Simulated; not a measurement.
## Debugging a many-body input for LiTaO3 (R3c)

What is wrong with this input for LiTaO3 (R3c)?

Main program and level: unnamed code; G0W0 on LDA, plane waves, PAW.

## (1) Starting point

The structure is trigonal, space group R3c (No. 161). The conventional cell has a = 5.154 Å, b = 5.154 Å, c = 13.783 Å, α = 90.00°, β = 90.00°, γ = 120.00°. Nearest to Li lie 6 O at 2.04 to 2.31 Å. Nearest to Ta lie 6 O at 1.91 to 2.07 Å. Nearest to O lie 2 Ta at 1.91 to 2.07 Å and 2 Li at 2.04 to 2.31 Å. Farther neighbours and most contacts between anions are not listed.

The cell and positions come from the Crystallography Open Database and are kept as given unless a step says otherwise. Spin-orbit coupling is left out unless a step names it. The default PAW set here is soft_2. Its files were made with PBE.

## (2) First try

The input, input.yaml:

```yaml
crystal:
  lattice:
    - [2.577, 1.4878316437, 4.5943333333]
    - [-2.577, 1.4878316437, 4.5943333333]
    - [0.0, -2.9756632874, 4.5943333333]
  atoms:
    - { symbol: Li, position: [0.2808, 0.2808, 0.2808] }
    - { symbol: Li, position: [0.7808, 0.7808, 0.7808] }
    - { symbol: Ta, position: [0.0009, 0.0009, 0.0009] }
    - { symbol: Ta, position: [0.5009, 0.5009, 0.5009] }
    - { symbol: O, position: [0.11927, 0.3637, 0.72643] }
    - { symbol: O, position: [0.72643, 0.11927, 0.3637] }
    - { symbol: O, position: [0.3637, 0.72643, 0.11927] }
    - { symbol: O, position: [0.22643, 0.8637, 0.61927] }
    - { symbol: O, position: [0.8637, 0.61927, 0.22643] }
    - { symbol: O, position: [0.61927, 0.22643, 0.8637] }
kpoints:
  mp_grid: { grid: [4, 4, 4] }
hamiltonian:
  xc: lda
scf:
  occupations: { method: fixed }
gw:
  n_empty_bands: 4
  ecut_chi: 40
  qp_bands: [v3, c3]
  qp_kpoints: band_edges
  screening: { model: contour_deformation }
```

Started as:

```bash
$ dft run input.yaml --threads 3 --pin off --max-ram 92160MiB --backend cuda --events-out ev --progress --plain --runs-dir out --devices 1 --max-vram 13GiB
```

Numbers of over 12 decimals in the logs are rounded to 6 here.

The log of the run:

```text
GPUs: using 1 of 1 available (devices: 1).
Engine: dft, x86_64-unknown-linux-gnu
Pseudopotentials: kind: paw
Pseudopotential: Li, paw, valence charge 3, recommended cutoff 420 eV (normal), Li.paw
Pseudopotential: Ta, paw, valence charge 13, recommended cutoff 420 eV (normal), Ta.paw
Pseudopotential: O, paw, valence charge 6, recommended cutoff 420 eV (normal), O.paw
Functional definition: SPW92
  exchange = slater_x
  correlation = pw_c
device memory: the entry about to start is reckoned to put 2.4 GiB on a device that reports 52.3 GiB free (of which the cap on the GPU budget leaves the run 13.0 GiB)
GPU FFT provider: cuFFT
GPU libraries: cuBLAS 13.8.2, cuFFT 12.4.0, cuSOLVER 12.3.4
Crystal: 10 atoms, lattice volume = 105.692 Å³
Basis set: ecut = 420 eV, 2079 PW (Γ)
Bands: 44, of which v1, the nominal top of the filled ones, is band 34 counted from 1 (33 counted from 0)
Symmetry: 6 space group operations
Space group: R3c (ITA 161), of the structure as read, at distance tolerance 4.7e-5 Å
k-points: 13 of 64 (time reversal used)
Non-local potential: Li, projectors of the file, l = 0: 3, l = 1: 2, l = 2: 1
Non-local potential: Ta, projectors of the file, l = 0: 3, l = 1: 2, l = 2: 2, l = 3: 1
Non-local potential: O, projectors of the file, l = 0: 2, l = 1: 2, l = 2: 1
PAW form: soft (Blöchl's): semilocal exchange-correlation on the pseudo side does not see the compensation charge
PAW frozen core: Ta, regenerated for the run's functional, and the local potential with it (the file was generated under x = pbe(κ = 0.804, μ = 0.219515), c = pbe(β = 0.066725))
PAW frozen core: O, regenerated for the run's functional, and the local potential with it (the file was generated under x = pbe(κ = 0.804, μ = 0.219515), c = pbe(β = 0.066725))
PAW one-centre angular grid: Li, 110 points (default); XC on 64 Gauss nodes
PAW one-centre angular grid: Ta, 590 points (default); XC on 64 Gauss nodes
PAW one-centre angular grid: O, 110 points (default); XC on 64 Gauss nodes
Initial density: superposition of atomic densities (neutral atoms: chi_scale 0, normalization atom), corrected by the library's trained network
Initial wavefunctions: pseudopotential atomic-orbital guess
GPU buffer pool allocated for 64000 grid points (all kernels)
GPU transforms: local potential and band sums: pruned to the plane-wave sphere, on 40×40×40
Functional: x = slater, c = lda
SCF iter   1: F=—  HF=-23112.874648 eV  |F-HF|=—  |Δ(HF+E_count)|=         —  Δρ=2.06e-2  dr2=4.28e-1  ethr=1.77e-3  ⟨swp⟩=5.0  Hψ=2098  notcnv=0  defer=94
preconditioner: auto → Resta (q_TF=auto, 2.535 Å⁻¹)  ε∞=5.2  [insulator: Δε(μ)=3.503 eV  Ē_g=12.228 eV  n_scr=26 (ndim 8)  ℏωp=25.0 eV  f_vac=0.018  ε∞_Penn≈5.2]
SCF iter   2: F=—  HF=-23112.773782 eV  |F-HF|=—  |Δ(HF+E_count)|=   1.01e-1  Δρ=6.56e-3  dr2=2.14e-2  ethr=6.29e-4  ⟨swp⟩=2.0  Hψ=927  notcnv=0  defer=99
SCF iter   3: F=—  HF=-23112.767026 eV  |F-HF|=—  |Δ(HF+E_count)|=   6.76e-3  Δρ=2.35e-3  dr2=3.11e-3  ethr=3.15e-5  ⟨swp⟩=2.0  Hψ=845  notcnv=0  defer=104
SCF iter   4: F=—  HF=-23112.765789 eV  |F-HF|=—  |Δ(HF+E_count)|=   1.24e-3  Δρ=4.65e-4  dr2=1.75e-4  ethr=4.57e-6  ⟨swp⟩=2.0  Hψ=964  notcnv=0  defer=104
SCF iter   5: F=—  HF=-23112.765763 eV  |F-HF|=—  |Δ(HF+E_count)|=   2.62e-5  Δρ=5.67e-5  dr2=5.83e-6  ethr=2.57e-7  ⟨swp⟩=2.1  Hψ=833  notcnv=0  defer=50
SCF iter   6: F=—  HF=-23112.765762 eV  |F-HF|=—  |Δ(HF+E_count)|=   5.93e-7  Δρ=1.97e-5  dr2=5.98e-7  ethr=8.57e-9  ⟨swp⟩=2.9  Hψ=958  notcnv=0  defer=50
SCF iter   7: F=-23112.765762 eV  HF=-23112.765762 eV  |F-HF|=3.69e-9  |Δ(HF+E_count)|=   1.04e-8  Δρ=3.45e-6  dr2=1.50e-8  ethr=1.47e-10  ⟨swp⟩=11.5  Hψ=2108  notcnv=0
SCF 1 converged in 7 iterations: F = -23112.765762 eV  dr2 = 1.50e-8
[...]
device memory: the entry about to start is reckoned to put 3.1 GiB on a device that reports 59.9 GiB free (of which the cap on the GPU budget leaves the run 13.0 GiB)
NSCF: frozen V_eff on 13 k-points
[...]
device memory: the entry about to start is reckoned to put 2.2 GiB on a device that reports 60.1 GiB free (of which the cap on the GPU budget leaves the run 13.0 GiB)
NSCF: frozen V_eff on 13 k-points
SCF converged after 7 iterations
Free energy (F): -23112.765762 eV
Harris-Foulkes:  -23112.765762 eV  (|F-HF|=3.69e-9)
Internal energy: -23112.765762 eV  (E = F + TS)
E sigma→0 (E₀):  -23112.765762 eV
Fermi energy:    7.294415 eV
--- Per-component energies (eV) ---
  E_band       = -607.173075
  E_kinetic    = 1816.849474
  E_local      = -4002.347858  (includes V_loc(G=0)·N_el)
  E_nonlocal   = 273.771760
  E_hartree    = 1389.493438
  E_xc         = -888.484591
  E_vxc        = -993.339285  (∫ρ·V_xc dr)
  E_paw        = -17218.737825  (= ΣΔE_a)
  E_vpaw       = -481.108835  (= ΣTr[D̂ρ^β])
  E_aug_tail   = 0.015459  (compensation charges beyond the density's cutoff)
  E_ewald      = -4484.424955
  E_core_change = 1.099334  (= ΣΔE_core)
  E_smearing   = -0.000000  (= −TS)
  E_closure    = 0.000000  (closes the sum)
  Σ components = -23112.765762   (vs F -23112.765762, Δ=0.00e0)
--- Band table (eV; the first three rows and the last of 13) ---
  k-point 0: bands = [... 30 lower, 6.8225, 6.9414, 7.2944, 7.2944, 11.0898, 11.0898, 11.4427, 13.1785, ... 6 higher]
  k-point 1: bands = [... 30 lower, 6.9021, 6.9575, 7.1213, 7.2350, 11.3689, 11.4055, 11.8225, 13.0758, ... 6 higher]
  k-point 2: bands = [... 30 lower, 6.9593, 6.9593, 7.0670, 7.0670, 11.8889, 11.8889, 12.5634, 12.5634, ... 6 higher]
  k-point 12: bands = [... 30 lower, 7.0103, 7.0103, 7.0103, 7.0103, 12.4670, 12.4670, 12.7704, 12.7704, ... 6 higher]
```

It took 12 s on 1 × NVIDIA H100 80GB HBM3 (shared by 6 runs) with 3 threads of AMD EPYC 7R13 (Zen 3), shared host; peak memory 0.93 GiB.

**Diagnosis.**

The self-consistent loop converged; the step after it was not made. The program's words: G₀W₀ refused: the quasiparticle rows reach c3, inside the degenerate multiplet of c3 to c6 at k-index 12, which gw.n_empty_bands = 4 cuts: a row's own level would stand in its own sum at a weight under one; raise gw.n_empty_bands to 6 or more, or end gw.qp_bands at c2 or below

The fault: four empty bands in G0W0. The sums over empty states are cut off almost at the gap, so screening and correlation are far from complete.

## (3) A better input

G0W0 replaces the xc potential by the self-energy, built once from these orbitals. Only a window of levels is corrected, while the sums run over the empty bands that the input names.

input.yaml: that of step 2 with these lines changed.

```diff
@@ -23,4 +23,4 @@
 gw:
-  n_empty_bands: 4
-  ecut_chi: 40
+  n_empty_bands: 269
+  ecut_chi: 108
   qp_bands: [v3, c3]
```

The log of the run:

```text
GPUs: using 1 of 1 available (devices: 1).
[...]
GPU FFT provider: cuFFT
GPU libraries: cuBLAS 13.8.2, cuFFT 12.4.0, cuSOLVER 12.3.4
Crystal: 10 atoms, lattice volume = 105.692 Å³
Basis set: ecut = 420 eV, 2079 PW (Γ)
Bands: 44, of which v1, the nominal top of the filled ones, is band 34 counted from 1 (33 counted from 0)
[... 1 set-up line as in the run before ...]
[...]
k-points: 13 of 64 (time reversal used)
[...]
GPU buffer pool allocated for 64000 grid points (all kernels)
[...]
SCF iter   1: F=—  HF=-23112.874648 eV  |F-HF|=—  |Δ(HF+E_count)|=         —  Δρ=2.06e-2  dr2=4.28e-1  ethr=1.77e-3  ⟨swp⟩=5.0  Hψ=2098  notcnv=0  defer=94
[...]
SCF iter   7: F=-23112.765762 eV  HF=-23112.765762 eV  |F-HF|=3.69e-9  |Δ(HF+E_count)|=   1.04e-8  Δρ=3.45e-6  dr2=1.50e-8  ethr=1.47e-10  ⟨swp⟩=11.5  Hψ=2108  notcnv=0
SCF 1 converged in 7 iterations: F = -23112.765762 eV  dr2 = 1.50e-8
[...]
0    32      6.9414   -25.9067     4.3859   -21.1475  0.7509     6.5660     6.5680  root
     0    33      7.2944   -25.9467     4.6022   -20.9754  0.7459     6.9233     6.9253  root
     0    34      7.2944   -25.9467     4.6022   -20.9754  0.7459     6.9233     6.9253  root
     0    35     11.0898   -13.6322    -4.6651   -19.5949  0.7972    12.4078    12.3874  root
     0    36     11.0898   -13.6322    -4.6651   -19.5949  0.7972    12.4078    12.3874  root
     0    37     11.4427   -13.9396    -4.5821   -19.8054  0.7916    12.7474    12.7263  root
     1    32      6.9575   -25.7371     4.6161   -20.7092  0.7451     6.5431     6.5457  root
     1    33      7.1213   -25.5795     4.6350   -20.5486  0.7427     6.7230     6.7254  root
[...]
12    34      7.0103   -25.6352     4.6471   -20.5837  0.7427     6.6034     6.6060  root
    12    35     12.4670   -13.8299    -4.9498   -20.1026  0.7804    13.8176    13.7899  root
    12    36     12.4670   -13.8299    -4.9498   -20.1026  0.7804    13.8176    13.7899  root
    12    37     12.7704   -15.0356    -4.9732   -21.4110  0.7696    14.2076    14.1725  root
[key lines of the parts left out:]
SCF converged after 7 iterations
Free energy (F): -23112.765762 eV
Fermi energy:    7.294415 eV
```

Run time: 23 s. Hardware: 1 × NVIDIA H100 80GB HBM3 (shared by 6 runs) with 3 threads; peak memory 1.4 GiB; 33 s of CPU time.

Numbers from this step:

```
bands summed                                 : 303
RPA ε∞ on this mesh (eigenvalues)            : 4.933, 4.933, 5.033
plane waves in the screening matrix          : 277
q-points in the mesh                         : 64
G0W0 gap on the mesh                         : 5.462 eV
k of the valence top                         : 0, 0, 0
k of the conduction bottom                   : 0, 0, 0
starting gap on the mesh                     : 3.795 eV
Z at the valence top                         : 0.7459
Z at the conduction bottom                   : 0.7972
least direct G0W0 gap on the computed points : 5.462 eV
```

The gap on the mesh goes from 3.80 eV to 5.46 eV, a correction of +1.67 eV. Between the two edge states, bare exchange in place of the xc potential would open the gap by 10.93 eV, and correlation takes back 9.27 eV.

## (4) What came out

| Quantity | Value |
| --- | --- |
| first try | the many-body step was refused after 12 s |
| better run | G0W0 gap on the mesh 5.46 eV (4×4×4 mesh, 269 empty bands, screening to 108 eV) |

In words: The second run differs in: empty bands and screening cutoff (eV). Bands and cutoff are finite, so the gap is not at the basis limit. The miss can reach some tenths of an eV and take either sign; the mesh is an error of its own. The many-body steps are scalar-relativistic: spin-orbit coupling is not in them.

[Paths, hosts, dates, memory and timing lines, banners, echoed tables and standing remarks are left out of the program output.]

[Logs are printed without paths, hosts, clocks, repeated set-up lines and the standing remarks that a program may print on its own settings, such as how far it seeks lower states.]

[Runs of the session that timed out or met a known fault of the program may be left out.]

[Cells called generated may have been cut or substituted from an entry of the Crystallography Open Database or the Materials Project.]

[Hosts, paths, dates, database ids (printed as entryN), source tags and the programs' standing remarks are cut or masked in the printed files.]
